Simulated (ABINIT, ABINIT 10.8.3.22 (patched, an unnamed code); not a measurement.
## KZnF3 (Pm-3m): G0W0 with ABINIT, start to end

Wanted: ground state, empty states, screening and self-energy for KZnF3 (Pm-3m).

Method: LDA and many-body steps on it, plane waves, in ABINIT 10.8.3.22 (patched build).

## 1. The structure

Symmetry: Pm-3m, No. 221, cubic system. Conventional cell: a = 4.050 Å, b = 4.050 Å, c = 4.050 Å, α = 90.00°, β = 90.00°, γ = 90.00°. K has 12 F at 2.86 Å nearest. Nearest to Zn lie 6 F at 2.03 Å. Nearest to F lie 2 Zn at 2.03 Å and 4 K at 2.86 Å. Farther neighbours and most contacts between anions are not listed.

The cell and positions come from the Crystallography Open Database and are kept as given unless a step says otherwise.

## 2. Ground state

This step: ABINIT 10.8.3.22 (patched build); DFT, LDA, plane waves, norm-conserving pseudopotentials.

The ground-state density comes first.

Input file run.abi:

```
acell 3*1.0 Angstrom
rprim 
  4.050000000000 0.000000000000 0.000000000000
  0.000000000000 4.050000000000 0.000000000000
  0.000000000000 0.000000000000 4.050000000000
ntypat 3
znucl 19 30 9
natom 5
typat 1 2 3 3 3
xred 
  0.000000000000 0.000000000000 0.000000000000
  0.500000000000 0.500000000000 0.500000000000
  0.500000000000 0.500000000000 0.000000000000
  0.000000000000 0.500000000000 0.500000000000
  0.500000000000 0.000000000000 0.500000000000
pp_dirpath "pseudos"
pseudos "K.upf, Zn.upf, F.upf"
ecut 36
ngkpt 6 6 6
nshiftk 1
shiftk 0 0 0
kptopt 1
chksymbreak 0
nband 31
occopt 1
tolvrs 1e-10
nstep 60
prtwf 0
optforces 0
optstress 0
indata_prefix "in"
outdata_prefix "out"
tmpdata_prefix "tmp"
```

Launch:

```console
$ abinit run.abi > log
```

Numbers of over 12 decimals in the logs are rounded to 6 here.

The log of the run:

```text
.Version 10.8.3.22 of ABINIT. v10.8.2 released Aug 2026.

 Symmetries : space group Pm -3 m (#221); Bravais cP (primitive cubic)
================================================================================
 Values of the parameters that define the memory need of the present run
     intxc =       0    ionmov =       0      iscf =       7    lmnmax =       6
     lnmax =       6     mgfft =      45  mpssoang =       3    mqgrid =    3001
     natom =       5  nloc_mem =       1    nspden =       1   nspinor =       1
    nsppol =       1      nsym =      48    n1xccc =    2501    ntypat =       3
    occopt =       1   xclevel =       1
-    mband =          31        mffmem =           1         mkmem =          20
       mpw =        4653          nfft =       91125          nkpt =          20
================================================================================
  Rough estimation (10% accuracy) of disk space for files :
================================================================================

--------------------------------------------------------------------------------
------------- Echo of variables that govern the present computation ------------
--------------------------------------------------------------------------------
 -outvars: echo values of preprocessed input variables --------
            acell      1.8897261259E+00  1.8897261259E+00  1.8897261259E+00 Bohr

      chksymbreak           0
             ecut      3.60000000E+01 Hartree
-          fftalg         112

              ixc       -1012
              kpt      0.00000000E+00  0.00000000E+00  0.00000000E+00
                       1.66666667E-01  0.00000000E+00  0.00000000E+00
                       3.33333333E-01  0.00000000E+00  0.00000000E+00
                       5.00000000E-01  0.00000000E+00  0.00000000E+00
                       1.66666667E-01  1.66666667E-01  0.00000000E+00
                       3.33333333E-01  1.66666667E-01  0.00000000E+00
                       5.00000000E-01  1.66666667E-01  0.00000000E+00
                       3.33333333E-01  3.33333333E-01  0.00000000E+00
                       5.00000000E-01  3.33333333E-01  0.00000000E+00
   [... 9 further rows ...]
                       5.00000000E-01  5.00000000E-01  3.33333333E-01
                       5.00000000E-01  5.00000000E-01  5.00000000E-01
         kptrlatt        6    0    0      0    6    0      0    0    6
          kptrlen      4.59203449E+01
P           mkmem          20
            natom           5
            nband          31
            ngfft          45      45      45
             nkpt          20
            nstep          60
             nsym          48
           ntypat           3
              occ      2.000000  2.000000  2.000000  2.000000  2.000000  2.000000
                       2.000000  2.000000  2.000000  2.000000  2.000000  2.000000
                       2.000000  2.000000  2.000000  2.000000  2.000000  2.000000
                       2.000000  2.000000  2.000000  2.000000  2.000000  2.000000
                       2.000000  0.000000  0.000000  0.000000  0.000000  0.000000
                       0.000000
        optforces           0
        optstress           0
            prtwf           0
            rprim      4.0500000000E+00  0.0000000000E+00  0.0000000000E+00
[...]
spgroup         221

           tolvrs      1.00000000E-10

             xred      0.0000000000E+00  0.0000000000E+00  0.0000000000E+00
[...]
znucl       19.00000   30.00000    9.00000

================================================================================

 chkinp: Checking input parameters for consistency.

================================================================================
== DATASET  1 ==================================================================
-   mpi_nproc: 1, omp_nthreads: -1 (-1 if OMP is not activated)

--- !DatasetInfo
iteration_state: {dtset: 1, }
dimensions: {natom: 5, nkpt: 20, mband: 31, nsppol: 1, nspinor: 1, nspden: 1, mpw: 4653, }
cutoff_energies: {ecut:  36.0, pawecutdg:  -1.0, }
electrons: {nelect:   5.00000000E+01, charge:   0.00000000E+00, occopt:   1.00000000E+00, tsmear:   1.00000000E-02, }

 Real(R)+Recip(G) space primitive vectors, cartesian coordinates (Bohr,Bohr^-1):
 R(1)=  7.6533908  0.0000000  0.0000000  G(1)=  0.1306610  0.0000000  0.0000000
 R(2)=  0.0000000  7.6533908  0.0000000  G(2)=  0.0000000  0.1306610  0.0000000
 R(3)=  0.0000000  0.0000000  7.6533908  G(3)=  0.0000000  0.0000000  0.1306610
 Unit cell volume ucvol=  4.4829270E+02 bohr^3
 Angles (23,13,12)=  9.00000000E+01  9.00000000E+01  9.00000000E+01 degrees

 getcut: wavevector=  0.0000  0.0000  0.0000  ngfft=  45  45  45
         ecut(hartree)=     36.000   => boxcut(ratio)=   2.12854

--- Pseudopotential description ------------------------------------------------
- K Generated using ONCVPSP code by D. R. Hamann
- 19.00000   9.00000  180309                  znucl, zion, pspdat
12 -1012 2 -1 2170                            pspcod,pspxc,lmax,lloc,mmax
     nproj     2     2     2
  pspatm : epsatm=    8.21740868
         --- l  ekb(1:nproj) -->
[...]
pspatm: atomic psp has been read  and splines computed

- Zn Generated using ONCVPSP code by D. R. Hamann
- 30.00000  20.00000  180309                  znucl, zion, pspdat
12 -1012 2 -1 1296                            pspcod,pspxc,lmax,lloc,mmax
     nproj     2     2     2
  pspatm : epsatm=   26.73031766
         --- l  ekb(1:nproj) -->
[...]
pspatm: atomic psp has been read  and splines computed

- F Generated using ONCVPSP code by D. R. Hamann
-  9.00000   7.00000  201202                  znucl, zion, pspdat
12 -1012 2 -1 824                             pspcod,pspxc,lmax,lloc,mmax
     nproj     2     2     1
  pspatm : epsatm=    4.94580260
         --- l  ekb(1:nproj) -->
[...]
2   -2.364936
 pspatm: atomic psp has been read  and splines computed

   2.48925671E+03                                ecore*ucvol(ha*bohr**3)
--------------------------------------------------------------------------------

_setup2: Arith. and geom. avg. npw (full set) are    4622.745    4622.720

================================================================================

--- !BeginCycle
iteration_state: {dtset: 1, }
solver: {iscf: 7, nstep: 60, nline: 4, wfoptalg: 0, }
tolerances: {tolvrs: 1.00E-10, }

     iter   Etot(hartree)      deltaE(h)  residm     vres2
 ETOT  1  -310.53356137766    -3.105E+02 2.964E-01 4.027E+03
 ETOT  2  -311.77448811128    -1.241E+00 3.123E-02 4.410E+03
 ETOT  3  -312.71263083447    -9.381E-01 5.375E-02 6.258E+02
 ETOT  4  -312.75499574375    -4.236E-02 8.028E-03 3.443E+02
 ETOT  5  -312.77311291974    -1.812E-02 6.558E-03 1.655E+02
 ETOT  6  -312.78766854589    -1.456E-02 2.142E-03 4.398E+01
 ETOT  7  -312.79233177459    -4.663E-03 2.073E-03 7.373E-03
 ETOT  8  -312.79233805352    -6.279E-06 1.794E-03 5.824E-03
 ETOT  9  -312.79233856930    -5.158E-07 1.321E-03 1.160E-03
 ETOT 10  -312.79233871907    -1.498E-07 8.599E-04 1.954E-06
 ETOT 11  -312.79233871956    -4.929E-10 1.339E-03 1.889E-07
 ETOT 12  -312.79233871961    -4.798E-11 1.080E-03 5.063E-09
 ETOT 13  -312.79233871961     6.651E-12 7.781E-04 5.734E-11

 At SCF step   13       vres2   =  5.73E-11 < tolvrs=  1.00E-10 =>converged.

--- !ResultsGS
iteration_state: {dtset: 1, }
comment   : Summary of ground state results
lattice_vectors:
- [  7.6533908,   0.0000000,   0.0000000, ]
- [  0.0000000,   7.6533908,   0.0000000, ]
- [  0.0000000,   0.0000000,   7.6533908, ]
lattice_lengths: [   7.65339,    7.65339,    7.65339, ]
lattice_angles: [ 90.000,  90.000,  90.000, ] # degrees, (23, 13, 12)
lattice_volume:   4.4829270E+02
convergence: {deltae:  6.651E-12, res2:  5.734E-11, residm:  7.781E-04, diffor:  0.000E+00, }
etotal    :  -3.12792339E+02
entropy   :   0.00000000E+00
fermie    :   5.79883345E-02
cartesian_stress_tensor: null
pressure_GPa: null
xred      :
- [  0.0000E+00,   0.0000E+00,   0.0000E+00,  K]
- [  5.0000E-01,   5.0000E-01,   5.0000E-01, Zn]
- [  5.0000E-01,   5.0000E-01,   0.0000E+00,  F]
- [  0.0000E+00,   5.0000E-01,   5.0000E-01,  F]
- [  5.0000E-01,   0.0000E+00,   5.0000E-01,  F]
cartesian_forces: null
force_length_stats: {min: null, max: null, mean: null, }

 Integrated electronic density in atomic spheres:
 ------------------------------------------------
 Atom  Sphere_radius  Integrated_density
[...]
================================================================================

 ----iterations are completed or convergence reached----

 Mean square residual over all n,k,spin=   39.557E-07; max=  77.810E-05
 reduced coordinates (array xred) for    5 atoms
       0.000000000000      0.000000000000      0.000000000000
       0.500000000000      0.500000000000      0.500000000000
       0.500000000000      0.500000000000      0.000000000000
       0.000000000000      0.500000000000      0.500000000000
       0.500000000000      0.000000000000      0.500000000000
 rms dE/dt=  0.0000E+00; max dE/dt=  0.0000E+00; dE/dt below (all hartree)
    1       0.000000000000      0.000000000000      0.000000000000
    2       0.000000000000      0.000000000000      0.000000000000
    3       0.000000000000      0.000000000000      0.000000000000
    4       0.000000000000      0.000000000000      0.000000000000
    5       0.000000000000      0.000000000000      0.000000000000

 cartesian coordinates (angstrom) at end:
    1      0.000000     0.000000     0.000000
    2      2.025000     2.025000     2.025000
    3      2.025000     2.025000     0.000000
    4      0.000000     2.025000     2.025000
    5      2.025000     0.000000     2.025000
 length scales=  1.889726125908  1.889726125908  1.889726125908 bohr
              =  1.000000000000  1.000000000000  1.000000000000 angstroms
 prteigrs : about to open file out_EIG
 Fermi (or HOMO) energy (hartree) =   0.05799   Average Vxc (hartree)=  -0.39668
 Eigenvalues (hartree) for nkpt=  20  k points:
 kpt#   1, nband= 31, wtk=  0.00463, kpt=  0.0000  0.0000  0.0000 (reduced coord)
  -4.41030   -2.74294   -2.74294   -2.74294   -0.91364   -0.71437   -0.68987   -0.68987
  -0.31435   -0.31435   -0.31435   -0.09118   -0.09118   -0.09118   -0.07225   -0.07225
  -0.07225   -0.05912   -0.05912   -0.01185   -0.01185   -0.01185   -0.00439   -0.00439
  -0.00439    0.19528    0.37504    0.37504    0.39610    0.46386    0.46386
 prteigrs : prtvol=0 or 1, do not print more k-points.

--- !EnergyTerms
iteration_state     : {dtset: 1, }
comment             : Components of total free energy in Hartree
kinetic             :  1.51372383152332E+02
hartree             :  1.22547538114094E+02
xc                  : -4.46668779229068E+01
Ewald energy        : -1.66106594764078E+02
psp_core            :  5.55274863810579E+00
local_psp           : -3.29276909130705E+02
non_local_psp       : -5.22146268064481E+01
total_energy        : -3.12792338719606E+02
total_energy_eV     : -8.51151314368291E+03
band_energy         : -3.45539911517828E+01

== END DATASET(S) ==============================================================
================================================================================

 -outvars: echo values of variables after computation  --------
           etotal     -3.1279233872E+02
            nband          31
             nkpt          20
          spgroup         221
 [... the other variables as echoed above ...]

 Calculation completed.
```

Run time: 2.3 min. Hardware: 1 MPI rank of Arm Neoverse V1, shared host; peak memory 0.11 GiB.

This step gave:

| Property | Result |
| --- | --- |
| total energy | -8511.5131 eV |
| gap | 3.736 eV |
| k of the valence top | 0.5, 0.5, 0.5 |
| k of the conduction bottom | 0, 0, 0 |
| least direct gap | 5.433 eV |

The gap is indirect, with the least direct gap 1.70 eV higher.

(Continued in part 2 of 3.)

[Paths, hosts, dates, memory and timing lines, banners, echoed tables and standing remarks are left out of the program output.]

[Logs are printed without paths, hosts, clocks, repeated set-up lines and the standing remarks that a program may print on its own settings, such as how far it seeks lower states.]

[Runs of the session that timed out or met a known fault of the program may be left out.]

[Hosts, paths, dates, database ids (printed as entryN), source tags and the programs' standing remarks are cut or masked in the printed files.]

[G0W0 gaps are taken among the corrected bands and points alone; a level outside them can change the order at an edge.]

[Where the unnamed code stands beside ABINIT at settings called matched, ABINIT's density can come from a denser mesh and the files from another edition; pairs whose starting gaps differed by over 0.03 eV were left out, so agreement reads better than it is.]
